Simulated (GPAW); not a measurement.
# Quasiparticle gap of MoSe2 (P6_3/mmc) in GPAW

Aim: the G0W0 gap of MoSe2 (P6_3/mmc) on PBE, step by step.

Main program and level: GPAW 26.7.0; PBE and many-body steps on it, plane waves.

The database entry behind the starting cell has ideal inner coordinates that were not refined, so it need not match the best structure at ambient conditions.

### 1. Set-up

Symmetry: P6_3/mmc, No. 194, hexagonal system. The conventional cell has a = 3.288 Å, b = 3.288 Å, c = 12.900 Å, α = 90.00°, β = 90.00°, γ = 120.00°. Mo has 6 Se at 2.49 Å nearest. Se has 3 Mo at 2.49 Å nearest. Farther neighbours and most contacts between anions are not listed.

Structure file:

```cif
data_structure
_symmetry_space_group_name_H-M 'P6_3/mmc'
_symmetry_Int_Tables_number 194
_cell_length_a 3.2880
_cell_length_b 3.2880
_cell_length_c 12.9000
_cell_angle_alpha 90.000
_cell_angle_beta 90.000
_cell_angle_gamma 120.000
_cell_volume 120.78
loop_
_atom_site_label
_atom_site_type_symbol
_atom_site_symmetry_multiplicity
_atom_site_Wyckoff_symbol
_atom_site_fract_x
_atom_site_fract_y
_atom_site_fract_z
_atom_site_occupancy
Mo1 Mo 2 c 0.33333 0.66667 0.25000 1
Se1 Se 4 f 0.33333 0.66667 0.62500 1
```

The cell and positions come from the Crystallography Open Database and are kept as given unless a step says otherwise.

### 2. Ground state

This step: GPAW 26.7.0; DFT, PBE, plane waves, PAW.

The ground-state density comes first.

The input, run.py:

```python
import json
import numpy as np
from gpaw.mpi import world
from ase import Atoms
from gpaw import GPAW, PW, FermiDirac

atoms = Atoms(['Mo', 'Mo', 'Se', 'Se', 'Se', 'Se'],
    cell=[[3.2880000000, 0.0000000000, 0.0000000000],
      [-1.6440000000, 2.8474915276, 0.0000000000],
      [0.0000000000, 0.0000000000, 12.9000000000]],
    scaled_positions=[[0.3333333333, 0.6666666667, 0.2500000000],
      [0.6666666667, 0.3333333333, 0.7500000000],
      [0.3333333333, 0.6666666667, 0.6250000000],
      [0.6666666667, 0.3333333333, 0.1250000000],
      [0.3333333333, 0.6666666667, 0.8750000000],
      [0.6666666667, 0.3333333333, 0.3750000000]],
    pbc=(True, True, True))
calc = GPAW(mode=PW(450),
    xc='PBE',
    kpts={'size': (9, 9, 2), 'gamma': True},
    occupations=FermiDirac(0.001),
    nbands=-9,
    convergence={'density': 1e-6, 'bands': -3},
    maxiter=100,
    txt='gs.txt')
atoms.calc = calc
res = {'energy': atoms.get_potential_energy()}
kpts = calc.get_ibz_k_points()
res['kpts'] = kpts
res['eigenvalues'] = [calc.get_eigenvalues(kpt=k) for k in range(len(kpts))]
res['n_electrons'] = calc.get_number_of_electrons()
calc.write('gs.gpw')

if world.rank == 0:
    with open('result.json', 'w') as f:
        json.dump(res, f, default=lambda x: x.tolist())
```

On the command line:

```bash
mpirun -n 4 gpaw python run.py
```

Numbers of over 12 decimals in the logs are rounded to 6 here.

Output:

```text
__  _  _
 | _ |_)|_||  |
 |__||  | ||/\| - 26.7.0

Input parameters:
  mode=PW(ecut=450.000000),
  convergence={'density': 1e-06, 'bands': -3},
  kpts=MonkhorstPack(size=(9, 9, 2), gamma=True),
  maxiter=100,
  nbands=-9,
  occupations=Occupations(name='fermi-dirac', width=0.001, fixmagmom=False),
  xc=XC(name='PBE')
  [... matrices ...]
Diagonalizing LCAO Hamiltonian
Converting LCAO to pw mode

        Se

           Mo

        Se

           Se

        Mo

           Se

Atoms  # Å, Bohr magnetons
|   | symbol |         x |        y |         z |    initial magnetic moments |
| 0 |     Mo | -0.000000 | 1.898328 |  3.225000 | ( 0.0000,  0.0000,  0.0000) |
| 1 |     Mo |  1.644000 | 0.949164 |  9.675000 | ( 0.0000,  0.0000,  0.0000) |
| 2 |     Se | -0.000000 | 1.898328 |  8.062500 | ( 0.0000,  0.0000,  0.0000) |
| 3 |     Se |  1.644000 | 0.949164 |  1.612500 | ( 0.0000,  0.0000,  0.0000) |
| 4 |     Se | -0.000000 | 1.898328 | 11.287500 | ( 0.0000,  0.0000,  0.0000) |
| 5 |     Se |  1.644000 | 0.949164 |  4.837500 | ( 0.0000,  0.0000,  0.0000) |

Unit cell  # Å
| periodic |         x |        y |         z |   lengths |     angles |
|      yes |  3.288000 | 0.000000 |  0.000000 |  3.288000 |  90.000000 |
|      yes | -1.644000 | 2.847492 |  0.000000 |  3.288000 |  90.000000 |
|      yes |  0.000000 | 0.000000 | 12.900000 | 12.900000 | 120.000000 |

Number of symmetries: 12
Symmetry operations  # r_c * U_cc + t_c -> r_c
|    | kind |            matrix            |
|  0 |  σ   |  1, 1, 0,  0,-1, 0,  0, 0, 1 |
|  1 |  S6  |  1, 1, 0, -1, 0, 0,  0, 0,-1 |
|  2 |  E   |  1, 0, 0,  0, 1, 0,  0, 0, 1 |
|  3 |  C2  |  1, 0, 0, -1,-1, 0,  0, 0,-1 |
|  4 |  C2  |  0, 1, 0,  1, 0, 0,  0, 0,-1 |
|  5 |  C3  |  0, 1, 0, -1,-1, 0,  0, 0, 1 |
|  6 |  S6  |  0,-1, 0,  1, 1, 0,  0, 0,-1 |
|  7 |  σ   |  0,-1, 0, -1, 0, 0,  0, 0, 1 |
|  8 |  σ   | -1, 0, 0,  1, 1, 0,  0, 0, 1 |
|  9 |  i   | -1, 0, 0,  0,-1, 0,  0, 0,-1 |
| 10 |  C3  | -1,-1, 0,  1, 0, 0,  0, 0, 1 |
| 11 |  C2  | -1,-1, 0,  0, 1, 0,  0, 0,-1 |

BZ-sampling:
  Number of BZ points: 162
  Number of IBZ points: 24

  Monkhorst-Pack size: [9, 9, 2]
  Monkhorst-Pack shift: [0.0, 0.0, 0.25]

K-points  # in reciprocal-cell coordinates
|     |                                coordinates |     weight |
|   0 | (  0.00000000,   0.00000000,   0.00000000) | 0.00617284 |
|   1 | (  0.00000000,   0.00000000,   0.50000000) | 0.00617284 |
|   2 | (  0.11111111,   0.00000000,   0.00000000) | 0.03703704 |
|   3 | (  0.11111111,   0.00000000,   0.50000000) | 0.03703704 |
|   4 | (  0.22222222,  -0.11111111,   0.00000000) | 0.03703704 |
|   5 | (  0.22222222,  -0.11111111,   0.50000000) | 0.03703704 |
|   6 | (  0.22222222,   0.00000000,   0.00000000) | 0.03703704 |
|   7 | (  0.22222222,   0.00000000,   0.50000000) | 0.03703704 |
|   8 | (  0.33333333,  -0.11111111,   0.00000000) | 0.07407407 |
|   9 | (  0.33333333,  -0.11111111,   0.50000000) | 0.07407407 |
| ... |                                            |            |
|  23 | (  0.44444444,   0.44444444,   0.50000000) | 0.03703704 |

Plane wave coefficients: 2630
Cutoff: 450.000000 eV

Spin-components: 1 (collinear spins)
Bands:           35
Projectors:      32
Spin-degeneracy: 2
Datatype:        complex128

  Storage: CPU
  Wave functions: 35_280_000 bytes (8_820_000 per core)
  Projectors: 26_208_000 bytes (6_552_000 per core)
  [... matrices ...]
Parallelization:
  kpt:    4
  domain: 1
  band:   1

Density:
  Valence electrons: 52.0
  Components: 1
  Grid points: [18 18 64]
  Charge: 0.0  # |e|

Potential:
  Grid points: [18 18 64]

species:
  Mo:
    name:    Molybdenum
    Z:       42.0
    valence: 14
    core:    28
    charge:  0.0  # [|e|]
    compensation charges:
      type: gauss
      rc: 0.38  # [Å]
      lmax: 2
    cutoffs:
      filter: 2.16  # [Å]
      core: 1.42  # [Å]
    projectors
    | kind |    occ | energy [eV] | rcut [Å] |
    |   4s |  2.000 |     -64.307 |    1.238 |
    |   5s |  1.000 |      -4.084 |    1.238 |
    |   4p |  6.000 |     -38.491 |    1.296 |
    |   5p |  0.000 |      -1.044 |    1.296 |
    |   4d |  5.000 |      -3.754 |    1.296 |
    |    d |        |      23.458 |    1.296 |

    Using partial waves for Mo as LCAO basis

  Se:
    name:    Selenium
    Z:       34.0
    valence: 6
    core:    28
    charge:  0.0  # [|e|]
    compensation charges:
      type: gauss
      rc: 0.27  # [Å]
      lmax: 2
    cutoffs:
      filter: 1.77  # [Å]
      core: 2.67  # [Å]
    projectors
    | kind |    occ | energy [eV] | rcut [Å] |
    |   4s |  2.000 |     -17.277 |    0.847 |
    |   4p |  4.000 |      -6.512 |    1.005 |
    |    s |        |       9.935 |    0.847 |
    |    p |        |      20.699 |    1.005 |
    |    d |        |       0.000 |    0.847 |

    Using partial waves for Se as LCAO basis

Reference energy: -484682.273785  # eV

eigensolver:
  PPCG
  Converge bands: -3
  niter=2

density mixing:
  MSR1-Mixer
  Pratt-step length: 0.05
  Maximum mixing coefficient: 0.75
  Old densities: 10
  SVD Regularization: 0.005
  Good broyden scale: 1.0
  Trust region scale: 1.0
  Backstep threshold: 4.0
  History deletion threshold: 6.0
  Fourier metric: weight=20.0, sigma=0.015

occupation numbers:
  Fermi-Dirac:
    width: 0.0010  # eV

poisson solver:
  ecut: 3600.000000  # eV

xc functional:
  name: PBE with 2 nearest neighbor stencil

Initialization done in: 1.745 s

convergence criteria:
- Maximum integral of absolute [dens]ity change: 1e-06 electrons / valence electron
- Maximum [total energy] change in last 3 cyles: 0.0005 eV / valence electron
- Maximum integral of absolute [eigenst]ate change: 4e-08 eV^2 / valence electron
maximum number of iterations: 100

SCF iterations
|iter     |     time |      energy | eigst |  dens |
|iter:   1|  |  -42.469825 | +0.59 |       |
|iter:   2|  |  -41.780593 | -1.15 | -1.03 |
|iter:   3|  |  -40.446290 | -1.04 | -1.10 |
|iter:   4|  |  -40.335672 | -1.70 | -1.46 |
|iter:   5|  |  -40.339020 | -2.55 | -1.86 |
|iter:   6|  |  -40.333630c| -3.02 | -2.25 |
|iter:   7|  |  -40.333675c| -4.90 | -3.15 |
|iter:   8|  |  -40.333692c| -5.53 | -3.62 |
|iter:   9|  |  -40.333682c| -5.44 | -3.88 |
|iter:  10|  |  -40.333682c| -7.31 | -4.40 |
|iter:  11|  |  -40.333682c| -8.04c| -5.08 |
|iter:  12|  |  -40.333682c| -8.54c| -5.73 |
|iter:  13|  |  -40.333682c| -8.98c| -6.34c|

Converged in 13 steps
SCF loop duration: 13.778 s (1.060 s/step)
Energy contributions relative to reference atoms: (reference = -484682.273785)
  [... matrices ...]
Energy contributions:
  Kinetic:          29.451725
  Coulomb:         -35.571784
  Zero:             -0.786998
  External:          0.000000
  Xc:              -33.426625
  Entropy:          -0.000000
  Spinorbit:         0.000000
  ----------------------------
  Free energy:     -40.333682
  Extrapolated:    -40.333682

dipole moment: (0.000025, 0.000043, 0.000193)  # |e|*Ang

Fermi level: 9.215
Eigenvalues  # (at kpt = [0.000, 0.000, 0.000])
| band index |      eig [eV] | occ [0-2] |
|          0 |       -52.893 |     2.000 |
|        ... |               |           |
|         18 |         5.536 |     2.000 |
|         19 |         6.592 |     2.000 |
|         20 |         6.592 |     2.000 |
|         21 |         6.631 |     2.000 |
|         22 |         6.631 |     2.000 |
|         23 |         7.366 |     2.000 |
|         24 |         7.571 |     2.000 |
|         25 |         8.447 |     2.000 |
|         26 |        10.848 |     0.000 |
[...]
|         30 |        11.133 |     0.000 |
|         31 |        11.133 |     0.000 |
|         32 |        11.307 |     0.000 |
|         33 |        11.307 |     0.000 |
|         34 |        13.651 |     0.000 |

Gap: 0.869 eV
Transition (v -> c):
  (s=0, k=0, n=25, [0.00, 0.00, 0.00]) -> (s=0, k=12, n=26, [0.33, 0.33, 0.00])
Direct/indirect transitions are different
Direct gap: 1.361 eV
Transition at: (s=0, k=12, n=25, [0.33, 0.33, 0.00])
# Writing to gs.gpw (mode='')
  [... matrices ...]
```

Wall time 17 s (4 MPI ranks of Arm Neoverse V1, shared host); peak memory 0.79 GiB.

This step gave:

| Property | Result |
| --- | --- |
| total energy | -40.33 eV |
| gap | 0.8685 eV |
| k of the valence top | 0, 0, 0 |
| k of the conduction bottom | 0.3333, 0.3333, 0 |
| least direct gap | 1.361 eV |

The gap is indirect, with the least direct gap 0.49 eV higher.

### 3. Bands along the symmetry lines

The cheap functional maps the bands first; the places of the edges decide which points the dearer methods must see.

The input, run.py:

```python
import json
import numpy as np
from gpaw.mpi import world
from gpaw import GPAW

path = [[0.000000, 0.000000, 0.000000],
    [0.062500, 0.000000, 0.000000],
    [0.125000, 0.000000, 0.000000],
    [0.187500, 0.000000, 0.000000],
    [0.250000, 0.000000, 0.000000],
    [0.312500, 0.000000, 0.000000],
    [0.375000, 0.000000, 0.000000],
    [0.437500, 0.000000, 0.000000],
    [0.500000, 0.000000, 0.000000],
    [0.479167, 0.041667, 0.000000],
    [0.458333, 0.083333, 0.000000],
    [0.437500, 0.125000, 0.000000],
    [0.416667, 0.166667, 0.000000],
    [0.395833, 0.208333, 0.000000],
    [0.375000, 0.250000, 0.000000],
    [0.354167, 0.291667, 0.000000],
    [0.333333, 0.333333, 0.000000],
    [0.291667, 0.291667, 0.000000],
    [0.250000, 0.250000, 0.000000],
    [0.208333, 0.208333, 0.000000],
    [0.166667, 0.166667, 0.000000],
    [0.125000, 0.125000, 0.000000],
    [0.083333, 0.083333, 0.000000],
    [0.041667, 0.041667, 0.000000],
    [0.000000, 0.000000, 0.000000],
    [0.000000, 0.000000, 0.062500],
    [0.000000, 0.000000, 0.125000],
    [0.000000, 0.000000, 0.187500],
    [0.000000, 0.000000, 0.250000],
    [0.000000, 0.000000, 0.312500],
    [0.000000, 0.000000, 0.375000],
    [0.000000, 0.000000, 0.437500],
    [0.000000, 0.000000, 0.500000],
    [0.062500, 0.000000, 0.500000],
    [0.125000, 0.000000, 0.500000],
    [0.187500, 0.000000, 0.500000],
    [0.250000, 0.000000, 0.500000],
    [0.312500, 0.000000, 0.500000],
    [0.375000, 0.000000, 0.500000],
    [0.437500, 0.000000, 0.500000],
    [0.500000, 0.000000, 0.500000],
    [0.479167, 0.041667, 0.500000],
    [0.458333, 0.083333, 0.500000],
    [0.437500, 0.125000, 0.500000],
    [0.416667, 0.166667, 0.500000],
    [0.395833, 0.208333, 0.500000],
    [0.375000, 0.250000, 0.500000],
    [0.354167, 0.291667, 0.500000],
    [0.333333, 0.333333, 0.500000],
    [0.291667, 0.291667, 0.500000],
    [0.250000, 0.250000, 0.500000],
    [0.208333, 0.208333, 0.500000],
    [0.166667, 0.166667, 0.500000],
    [0.125000, 0.125000, 0.500000],
    [0.083333, 0.083333, 0.500000],
    [0.041667, 0.041667, 0.500000],
    [0.000000, 0.000000, 0.500000],
    [0.500000, 0.000000, 0.500000],
    [0.500000, 0.000000, 0.437500],
    [0.500000, 0.000000, 0.375000],
    [0.500000, 0.000000, 0.312500],
    [0.500000, 0.000000, 0.250000],
    [0.500000, 0.000000, 0.187500],
    [0.500000, 0.000000, 0.125000],
    [0.500000, 0.000000, 0.062500],
    [0.500000, -0.000000, 0.000000],
    [0.333333, 0.333333, 0.500000],
    [0.333333, 0.333333, 0.437500],
    [0.333333, 0.333333, 0.375000],
    [0.333333, 0.333333, 0.312500],
    [0.333333, 0.333333, 0.250000],
    [0.333333, 0.333333, 0.187500],
    [0.333333, 0.333333, 0.125000],
    [0.333333, 0.333333, 0.062500],
    [0.333333, 0.333333, 0.000000]]
calc = GPAW('gs.gpw').fixed_density(kpts=path,
    symmetry='off',
    nbands=36,
    convergence={'bands': 32},
    txt='bands.txt')
res = {}
kpts = calc.get_ibz_k_points()
res['kpts'] = kpts
res['eigenvalues'] = [calc.get_eigenvalues(kpt=k) for k in range(len(kpts))]
res['n_electrons'] = calc.get_number_of_electrons()

if world.rank == 0:
    with open('result.json', 'w') as f:
        json.dump(res, f, default=lambda x: x.tolist())
```

On the command line:

```bash
mpirun -n 4 gpaw python run.py
```

Output:

```text
Diagonalizing LCAO Hamiltonian
Converting LCAO to pw mode
convergence criteria:
- Maximum integral of absolute [eigenst]ate change: 4e-08 eV^2 / valence electron
maximum number of iterations: 100

SCF iterations
|iter     |     time |      energy | eigst |  dens |
|iter:   1|  |             | +0.43 |       |
|iter:   2|  |             | -1.15 |       |
|iter:   3|  |             | -2.36 |       |
[...]
|iter:   9|  |             | -6.74 |       |
|iter:  10|  |             | -7.28 |       |
|iter:  11|  |             | -7.99c|       |
SCF steps: 11
  __  _  _
 | _ |_)|_||  |
 |__||  | ||/\| - 26.7.0

Input parameters:
  mode=PW(ecut=450.000000),
  convergence={'bands': 32},
  gpts=array([18, 18, 64]),
  kpts=KPoints(kpts=array([[ 0.      ,  0.      ,  0.      ],
         [ 0.0625  ,  0.      ,  0.      ],
         [ 0.125   ,  0.      ,  0.      ],
         [ 0.1875  ,  0.      ,  0.      ],
[...]
[ 0.479167,  0.041667,  0.      ],
         [ 0.458333,  0.083333,  0.      ],
[...]
[ 0.416667,  0.166667,  0.      ],
[...]
[ 0.5     ,  0.      ,  0.0625  ],
         [ 0.5     , -0.      ,  0.      ],
[...]
[ 0.333333,  0.333333,  0.125   ],
         [ 0.333333,  0.333333,  0.0625  ],
         [ 0.333333,  0.333333,  0.      ]])),
  maxiter=100,
  nbands=36,
  occupations=Occupations(name='fermi-dirac', width=0.001, fixmagmom=False),
  parallel={},
  symmetry=Symmetry(point_group=False, time_reversal=False),
  xc=XC(name='PBE')
```

Run time: 36 s. Hardware: 4 MPI ranks; peak memory 0.94 GiB.

Numbers from this step:

```
gap                        : 0.8685 eV
k of the valence top       : 0, 0, 0
k of the conduction bottom : 0.3333, 0.3333, 0
least direct gap           : 1.361 eV
```

The gap is 0.869 eV, as in the run before at this level.

The electronic bands at the labelled points (eV, zero at the top of the highest filled band):

```tsv
point	band 23	band 24	band 25	band 26	band 27	band 28	band 29	band 30
Γ	-1.82	-1.08	-0.88	0.00	2.40	2.40	2.45	2.45
halfway	-2.09	-1.37	-1.33	-1.25	1.19	1.73	1.94	1.95
M	-1.41	-1.32	-1.21	-1.21	1.34	1.39	1.70	1.96
halfway	-2.50	-2.11	-0.94	-0.77	1.24	1.34	2.04	2.19
K	-2.45	-2.45	-0.66	-0.49	0.87	0.87	1.75	2.65
halfway	-1.55	-1.31	-1.30	-1.30	0.88	1.61	1.65	1.65
Γ	-1.82	-1.08	-0.88	0.00	2.40	2.40	2.45	2.45
halfway	-1.82	-1.64	-0.49	-0.05	2.41	2.41	2.44	2.44
A	-1.84	-1.84	-0.20	-0.20	2.42	2.42	2.42	2.42
halfway	-1.82	-1.82	-1.25	-1.25	1.51	1.51	1.83	1.83
L	-1.31	-1.31	-1.26	-1.26	1.36	1.36	1.85	1.85
halfway	-2.36	-2.36	-0.85	-0.85	1.29	1.29	2.09	2.09
H	-2.59	-2.59	-0.59	-0.59	0.87	0.87	2.20	2.20
halfway	-1.49	-1.49	-1.30	-1.30	1.19	1.19	1.74	1.74
A	-1.84	-1.84	-0.20	-0.20	2.42	2.42	2.42	2.42
jump to L	-1.31	-1.31	-1.26	-1.26	1.36	1.36	1.85	1.85
halfway	-1.38	-1.30	-1.24	-1.23	1.35	1.38	1.75	1.93
M	-1.41	-1.32	-1.21	-1.21	1.34	1.39	1.70	1.96
jump to H	-2.59	-2.59	-0.59	-0.59	0.87	0.87	2.20	2.20
halfway	-2.51	-2.51	-0.64	-0.52	0.87	0.87	1.88	2.57
K	-2.45	-2.45	-0.66	-0.49	0.87	0.87	1.75	2.65
```

### 4. Empty states on the mesh, 6×6×1 mesh, 785 bands

The sums over transitions need many empty states on a uniform mesh; this step solves for them.

The input, run.py:

```python
import json
import numpy as np
from gpaw.mpi import world
from gpaw import GPAW

calc = GPAW('gs.gpw').fixed_density(kpts={'size': (6, 6, 1), 'gamma': True},
    parallel={'domain': 1, 'band': 1},
    txt='nscf.txt')
calc.diagonalize_full_hamiltonian(nbands=785)
calc.write('full.gpw', mode='all')
res = {}
kpts = calc.get_ibz_k_points()
res['kpts'] = kpts
res['eigenvalues'] = [calc.get_eigenvalues(kpt=k) for k in range(len(kpts))]
res['n_electrons'] = calc.get_number_of_electrons()

if world.rank == 0:
    with open('result.json', 'w') as f:
        json.dump(res, f, default=lambda x: x.tolist())
```

On the command line:

```bash
mpirun -n 4 gpaw python run.py
```

Output:

```text
Diagonalizing LCAO Hamiltonian
Converting LCAO to pw mode
convergence criteria:
- Maximum integral of absolute [eigenst]ate change: 4e-08 eV^2 / valence electron
maximum number of iterations: 100

SCF iterations
|iter     |     time |      energy | eigst |  dens |
|iter:   1|  |             | +0.45 |       |
|iter:   2|  |             | -1.08 |       |
|iter:   3|  |             | -2.23 |       |
[...]
|iter:   8|  |             | -6.57 |       |
|iter:   9|  |             | -7.34 |       |
|iter:  10|  |             | -7.82c|       |
SCF steps: 10
  __  _  _
 | _ |_)|_||  |
 |__||  | ||/\| - 26.7.0

Input parameters:
  mode=PW(ecut=450.000000),
  convergence={'density': 1e-06, 'bands': -3},
  gpts=array([18, 18, 64]),
  kpts=MonkhorstPack(size=(6, 6, 1), gamma=True),
  maxiter=100,
  nbands=35,
  occupations=Occupations(name='fermi-dirac', width=0.001, fixmagmom=False),
  parallel={'domain': 1, 'band': 1},
  xc=XC(name='PBE')
Matrix size: 2625x2625
# Writing to full.gpw (mode='all')
  [... matrices ...]

timing:  # [seconds]
  Total: 39.704  # ━━━━━━━━━━━━━━━━━━━━━━━━━━━━━━━━━━━━━━━━━━━━━━━━━━━━━━━━━━
```

Wall time 46 s (4 MPI ranks); peak memory 2.8 GiB.

Numbers from this step:

```
gap                                                           : 0.8685 eV
k of the valence top                                          : 0, 0, 0
k of the conduction bottom                                    : 0.3333, 0.3333, 0
least direct gap                                              : 1.361 eV
k points computed                                             : 7
lowest point of the top converged band, above the valence top : 183.3415 eV
```

On this mesh the gap is 0.869 eV.

(Part 1 of 2 ends here.)

[Paths, hosts, dates, memory and timing lines, banners, echoed tables and standing remarks are left out of the program output.]

[Logs are printed without paths, hosts, clocks, repeated set-up lines and the standing remarks that a program may print on its own settings, such as how far it seeks lower states.]

[Runs of the session that timed out or met a known fault of the program may be left out.]

[Hosts, paths, dates, database ids (printed as entryN), source tags and the programs' standing remarks are cut or masked in the printed files.]
